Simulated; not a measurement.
# Charge state −1 of Mg_Sc in MgSc2S4 (Fd-3m), part 2 of 2

Wanted: the geometry of Mg_Sc at charge −1 in MgSc2S4 (Fd-3m), and the states that it brings. We take a cell of 56 host atoms with 1 Sc taken out and 1 Mg put in.

Plane-wave PAW DFT, PBEsol; relaxation and single points of a defect supercell at fixed charge in a uniform background.

So far: The starting structure; Geometry, PBEsol.

## Step 3: Levels and charges at this geometry

Level of this step: plane-wave PAW DFT, PBEsol; single point of a charged defect supercell on the structure relaxed with PBEsol.

The relaxed structure is kept and the sampling changed to a 2×2×2 shifted mesh. This run also reports how far each state near the gap is spread.

The sampling is now a 2×2×2 shifted mesh.

Input file qm1.point/input.yaml:

```yaml
crystal:
  checkpoint: "../qm1.relax.run"
  host: checkpoint
total_charge: -1
basis:
  ecutwfc: 420
  xc_grid: 2
hamiltonian:
  xc: pbesol
kpoints:
  mp_grid: { grid: [2, 2, 2], shift: [0.5, 0.5, 0.5] }
scf:
  occupations: { method: fermi_dirac, width: 0.01 }
  max_iter: 80
output:
  forces: true
  eigenvalues: true
  charged_corrections:
    epsilon: 6.61
    static_epsilon: 15.67
    defect_position: [0.625, 0.375, 0.375]
  eigenstates: { localisation: true }
  populations: true
  band_densities: [{ bands: [v1, v1] }, { bands: [c1, c1] }]
  write_density: true
  write_potential: true
  volumetric_format: npy
  elf: true
checkpoint:
  read: "../qm1.relax.run"
  write: "../qm1.point.run"
  compress: false
  write_wavefunctions: false
  write_every: 100000
```

Command:

```bash
> dft run input.yaml --threads 4 --pin off --max-ram 7536MiB --backend cpu --events-out ev --progress --plain --runs-dir out
```

Numbers of over 12 decimals in the logs are rounded to 6 here.

The log of the run:

```text
[...]
crystal.checkpoint: the structure is that of <dir>, a `relax` run, at its step 4: its result, under pbesol at a charge of -1 e; 56 atoms read, 0 with a starting moment; crystal.structure_sha256 for this input is
[...]
Crystal: 56 atoms, lattice volume = 1184.527 Å³
Basis set: ecut = 420 eV, 23031 PW (Γ), exchange–correlation on 144×144×144 points (8 copies of the dense FFT grid, shifted against one another)
Bands: 280, of which v1, the nominal top of the filled ones, is band 224 counted from 1 (223 counted from 0)
Symmetry: 1 space group operations
[...]
k-points: 4 of 8 (time reversal used)
[...]
Stability of the state it starts from, as read at its close in the unpolarized treatment: not read negative (Ritz values of 1 − χ₀K, real part plus size of imaginary part, from 1.1 to 1.6, by its mixing steps under no symmetry)
[...]
iter 1 solved again at ethr=1.21e-6 eV; its pass at ethr=3.10e-3 eV (dr2=5.42e-3 eV) is discarded
[...]
SCF iter   7: F=-77288.865592 eV  HF=-77288.865592 eV  |F-HF|=5.14e-9  |Δ(HF+E_count)|=   2.46e-8  Δρ=8.99e-7  dr2=1.84e-8  ethr=2.23e-11  ⟨swp⟩=8.0  Hψ=6101  notcnv=0
SCF 1 converged in 7 iterations: F = -77288.865592 eV  dr2 = 1.84e-8
[...]
SCF converged after 7 iterations
Free energy (F): -77288.865592 eV
[...]
Internal energy: -77288.865592 eV  (E = F + TS)
E sigma→0 (E₀):  -77288.865592 eV
Fermi energy:    6.703177 eV
[...]
--- Forces (eV/Å), atoms counted from 1 ---
  atom   1  Mg    -0.00015217    -0.00496780    -0.00662935
  atom   2  Mg    -0.00348131    -0.00280125    -0.00189035
  [... 8 atoms left out ...]
  atom  11  Sc    -0.00119318     0.00253495     0.00304379
  [... 1 atom left out ...]
  atom  13  Sc     0.00386469     0.00200487    -0.00549037
  [... 4 atoms left out ...]
  atom  18  Sc     0.00282018    -0.00369262     0.00027590
  [... 4 atoms left out ...]
  atom  23  Mg    -0.00242558     0.00230512    -0.00005802
  [... 7 atoms left out ...]
  atom  31  S      0.00411251     0.01227563     0.01048107
  [... 8 atoms left out ...]
  atom  40  S      0.00113445     0.00505573     0.00859453
  atom  41  S     -0.00471369    -0.00837974    -0.00785887
  [... 5 atoms left out ...]
  atom  47  S     -0.00070445    -0.00807738    -0.00516294
  [... 3 atoms left out ...]
  atom  51  S     -0.00064833    -0.00425685    -0.01052475
  [... 3 atoms left out ...]
  atom  55  S      0.00220960     0.00758989     0.00754547
  [... 1 atom left out ...]
  max |Σ_I F_I| component: 8.52e-6 eV/Å
--- Charged-cell corrections in eV (Makov–Payne, q = -1.000 e, ε = 6.610 of the electrons, 15.670 with the ions) ---
[...]
E_corr1          = +0.292086  (monopole, q²α_M/2εL)
  F Makov-Payne    = n/a  (the rows are of the electrons' constant alone; dft place-levels tells what screens the charge)
[...]
--- Band table (eV) ---
[...]
[... further k-points left out ...]
--- Löwdin populations: 56 sites ---
  site symbol       q [e]
     0     Mg      8.5624
     1     Mg      8.5632
  [... 8 atoms left out ...]
    10     Sc     10.1922
  [... 1 atom left out ...]
    12     Sc     10.1932
  [... 4 atoms left out ...]
    17     Sc     10.1932
  [... 4 atoms left out ...]
    22     Mg      8.5435
  [... 7 atoms left out ...]
    30      S      6.8569
  [... 8 atoms left out ...]
    39      S      6.8577
    40      S      6.8570
  [... 5 atoms left out ...]
    46      S      6.8576
  [... 3 atoms left out ...]
    50      S      6.8578
  [... 3 atoms left out ...]
    54      S      6.8579
  [... 1 atom left out ...]
  spilling = 0.005221 (of n_electrons = 448.000000)
--- Band densities, each state counted as filled ---
  window                                       electrons  max residual (eV)  cut levels
  bands: [v1, v1]                               2.000000             1.4e-9           1
  bands: [c1, c1]                               2.000000             2.9e-4           0
```

It took 1.7 min on 4 threads of Arm Neoverse V2, shared host; peak memory 5.3 GiB.

Under PBEsol at a 2×2×2 shifted mesh the largest force component on this structure is 0.01 eV/Å.

From eigenstates.tsv, first k-point; energies on the run's zero. The participation number counts the atoms that a state is spread over, of 56; bands count from 0.

```
spin  band  energy (eV)  occupation  participation  largest share on  share
both   218        5.250        2.00           25.9               S41   0.08
both   219        5.397        2.00           33.4               S43   0.06
both   220        5.416        2.00           34.7               S30   0.04
both   221        5.421        2.00           29.4               S41   0.08
both   222        5.705        2.00           36.3               S41   0.05
both   223        5.710        2.00           36.6               S41   0.05
both   224        7.686        0.00           35.1               Sc9   0.05
both   225        7.825        0.00           22.4              Sc24   0.10
both   226        7.828        0.00           26.0              Sc14   0.06
both   227        7.997        0.00           23.9              Sc13   0.07
both   228        8.034        0.00           30.2              Sc21   0.05
```

Under PBEsol at the first k-point of a 2×2×2 shifted mesh, the highest filled state is spread over 37 of 56 atoms, and the lowest empty one, 1.98 eV above it, is spread over 35 of 56 atoms.

Löwdin populations of the atoms near the centre, and their excess over far atoms of the same element, which can also hold differences between inequivalent host sites (the log counts sites from 0):

```
atom  distance from the centre (Å)  electrons  excess
Mg23                          0.01      8.543  -0.019
 S41                          2.58      6.857   0.141
 S55                          2.58      6.858   0.142
 S51                          2.58      6.858   0.142
 S40                          2.59      6.858   0.142
 S47                          2.59      6.858   0.142
 S31                          2.59      6.857   0.141
Sc13                          3.70     10.193   0.002
```

Smooth density of the highest filled band in the ac plane at fractional y = 0.375, through the centre, with atoms of Sc and Mg and S within 0.45 Å of it.

Ten even steps from '0' (0.00 × 1e-2 Å⁻³) to '9' (1.89 × 1e-2 Å⁻³), each cell a mean:
```
000000000222100000000000244210
000000012675210000000001476321
100110014872221000000001340364
100110012422651000000000123884
000000000136731000000000013542
001110000012210000000000001100
013542000000000012211000000000
037953210000000146532100000000
136404420001000257224200000000
012248520001100134378310000000
001244210000000013686200000000
000011000011000001332000000000
000000000244210000000000122100
000000001586331000000012575210
000000001440474100000014882231
000000001224984100000013532652
000000000124541000000001236741
000000000001110001111000012210
012210000000000013542000000000
136521000000000027974210000000
257213200000000136414420011000
133277310000000013247620000000
012586200000000001244310000000
001232100000000000111000011000
```
Columns run along a (10.6 Å), rows up along c (10.6 Å). Atoms in or near the plane, at fractional coordinates: Sc at (0.38, 0.62), Sc at (0.87, 0.13), Sc at (0.13, 0.87), Mg at (0.63, 0.37), S at (0.37, 0.87), S at (0.87, 0.37), S at (0.38, 0.38), S at (0.88, 0.88), S at (0.13, 0.63), S at (0.63, 0.13), S at (0.12, 0.12), S at (0.62, 0.62).

Smooth density of the lowest empty band in the ac plane at fractional y = 0.375, through the centre, with atoms of Sc and Mg and S within 0.45 Å of it.

Ten steps, logarithmic in the rise over the least value, from '_' (0.00 × 1e-2 Å⁻³) to '@' (3.95 × 1e-2 Å⁻³), each cell a mean:
```
..::::..::====--..____::------::::....________..::::::......
..--**##**++==--::::..--====--::......__________..::::::::..
..::##@@@@##::::::::::--==--::........________..::--..::::::
----**%%@@##--....::::..::..__________......::::--==--..::::
--==++======--......::::::..__________....::::----==--....::
::----::................::::....______....::::::::::..____..
....::::::........::::..------::..____..::::::::::....______
____..::::::......==****++==--::......----::..........______
..::--::..::::..__==%%@@%%==..........::::....__......______
::--====::::::::::==**%%%%++::__..........____________......
::------......::--====--++==::............____________....::
::::::::..____..::::::....::....____......____________....::
::::::..________............__________......________....::::
........__________..........____________............::--::::
........__________..::........______________........::--::..
________..........::--::..........____________............__
________......::::::::::..____......____________..........__
..______..::::::::::..____________....________....__....::..
::..__..::----::::....____________......____..::::::__------
::::..::====--::::....____________............::++##**++==--
::::::..====--::........________..::::......__..==%%@@%%==..
..::::::::::..________..........::----::......::==**%%%%++..
....::::::::..________........::::::::......::--====--==--::
........::::::..______..::::::::::....______..::--::........
```
Columns run along a (10.6 Å), rows up along c (10.6 Å). Atoms in or near the plane, at fractional coordinates: Sc at (0.38, 0.62), Sc at (0.87, 0.13), Sc at (0.13, 0.87), Mg at (0.63, 0.37), S at (0.37, 0.87), S at (0.87, 0.37), S at (0.38, 0.38), S at (0.88, 0.88), S at (0.13, 0.63), S at (0.63, 0.13), S at (0.12, 0.12), S at (0.62, 0.62).

Valence density in the ac plane at fractional y = 0.375, through the centre, with atoms of Sc and Mg and S within 0.45 Å of it. It is the smooth field of the valence electrons, not physical close to the nuclei.

Ten steps, logarithmic in the rise over the least value, from '0' (0 e/Å³) to '9' (19 e/Å³), each cell a mean:
```
111221101122211000000001123321
124664212333321000000001233432
236776323433432000000001332343
135776322433332000000001343332
113443112334321000000001233321
001221111122210000000000111110
012332211122210012222100000000
123433321256531123333210000000
123323322477752234233210000000
123434321467742234333210000000
012332211245421123333100000000
001111000112211112221100000000
000000001223321101111000122211
000000001334432112553012333321
000000002332343116996112332332
000000001343332115885112333332
000000001233321001331012334321
000000000111110001111101122210
011221100000000012332111122210
123333210000000123443321356531
234333210000000123323322577752
234333210000000123334322467642
123333200000000012333211234321
112222100000000001111000112111
```
Columns run along a (10.6 Å), rows up along c (10.6 Å). Atoms in or near the plane, at fractional coordinates: Sc at (0.38, 0.62), Sc at (0.87, 0.13), Sc at (0.13, 0.87), Mg at (0.63, 0.37), S at (0.37, 0.87), S at (0.87, 0.37), S at (0.38, 0.38), S at (0.88, 0.88), S at (0.13, 0.63), S at (0.63, 0.13), S at (0.12, 0.12), S at (0.62, 0.62).

From the caveats of place-levels on the PBEsol run of this state at a 2×2×2 shifted mesh, each cut to its opening words:

- charge −1: how wide its charge is, is not read beside other atoms or cores, and a band state would take no correction

## Step 4: Summary of results

```
charge                                                                 : −1
total moment                                                           : none, the run has no spin polarisation
energy gained in the first finished relaxation of this state as set up : 0.62 eV, from the randomly displaced start
largest displacement from the ideal sites                              : 0.03 Å
neighbours of Mg23                                                     : S 2.58, S 2.58, S 2.58, S 2.59, S 2.59, S 2.59 Å
move of Mg23 off its site                                              : 0.00 Å
highest filled state at the first k-point                              : spread over 37 of 56 atoms
lowest empty state at the first k-point                                : 1.98 eV above it, spread over 35 of 56 atoms
```

In words: At charge −1 the cell relaxes by 0.62 eV from its start (a figure that depends in part on that start) in its first finished relaxation; after the last one (PBEsol) atoms stand up to 0.03 Å from the ideal sites; at the first k-point the highest filled state is spread over 37 of 56 atoms and the lowest empty one lies 1.98 eV above it. place-levels (PBEsol) holds charge −1 at 0 μB, and puts (0/−1) at 0.01 eV above the valence top, with a gap of 1.46 eV. The energy fell by 0.623 eV from the randomly displaced start; against the sites as typed, Sc11 ends farthest off, by 0.03 Å, once the mean shift is taken out. Against a neutral run at the same places, place-levels reads the difference in charge as wide (4.27 Å where it is widest against the cell, wide from 1.83 Å); the carrier so read can be that of either run. What this leaves open: PBEsol makes the gap too small and tends to spread out bound carriers.

[Logs are printed without paths, hosts, clocks, repeated set-up lines and the standing remarks that a program may print on its own settings, such as how far it seeks lower states.]

[Hosts, paths, dates, database ids (printed as entryN), source tags and the programs' standing remarks are cut or masked in the printed files.]

[A defect's name tells the site on which it was built; relaxed atoms can leave that site.]

[For some hosts the program warned that the k-mesh of the response run may be too coarse for force constants and the static dielectric constant; such warnings are not shown here.]
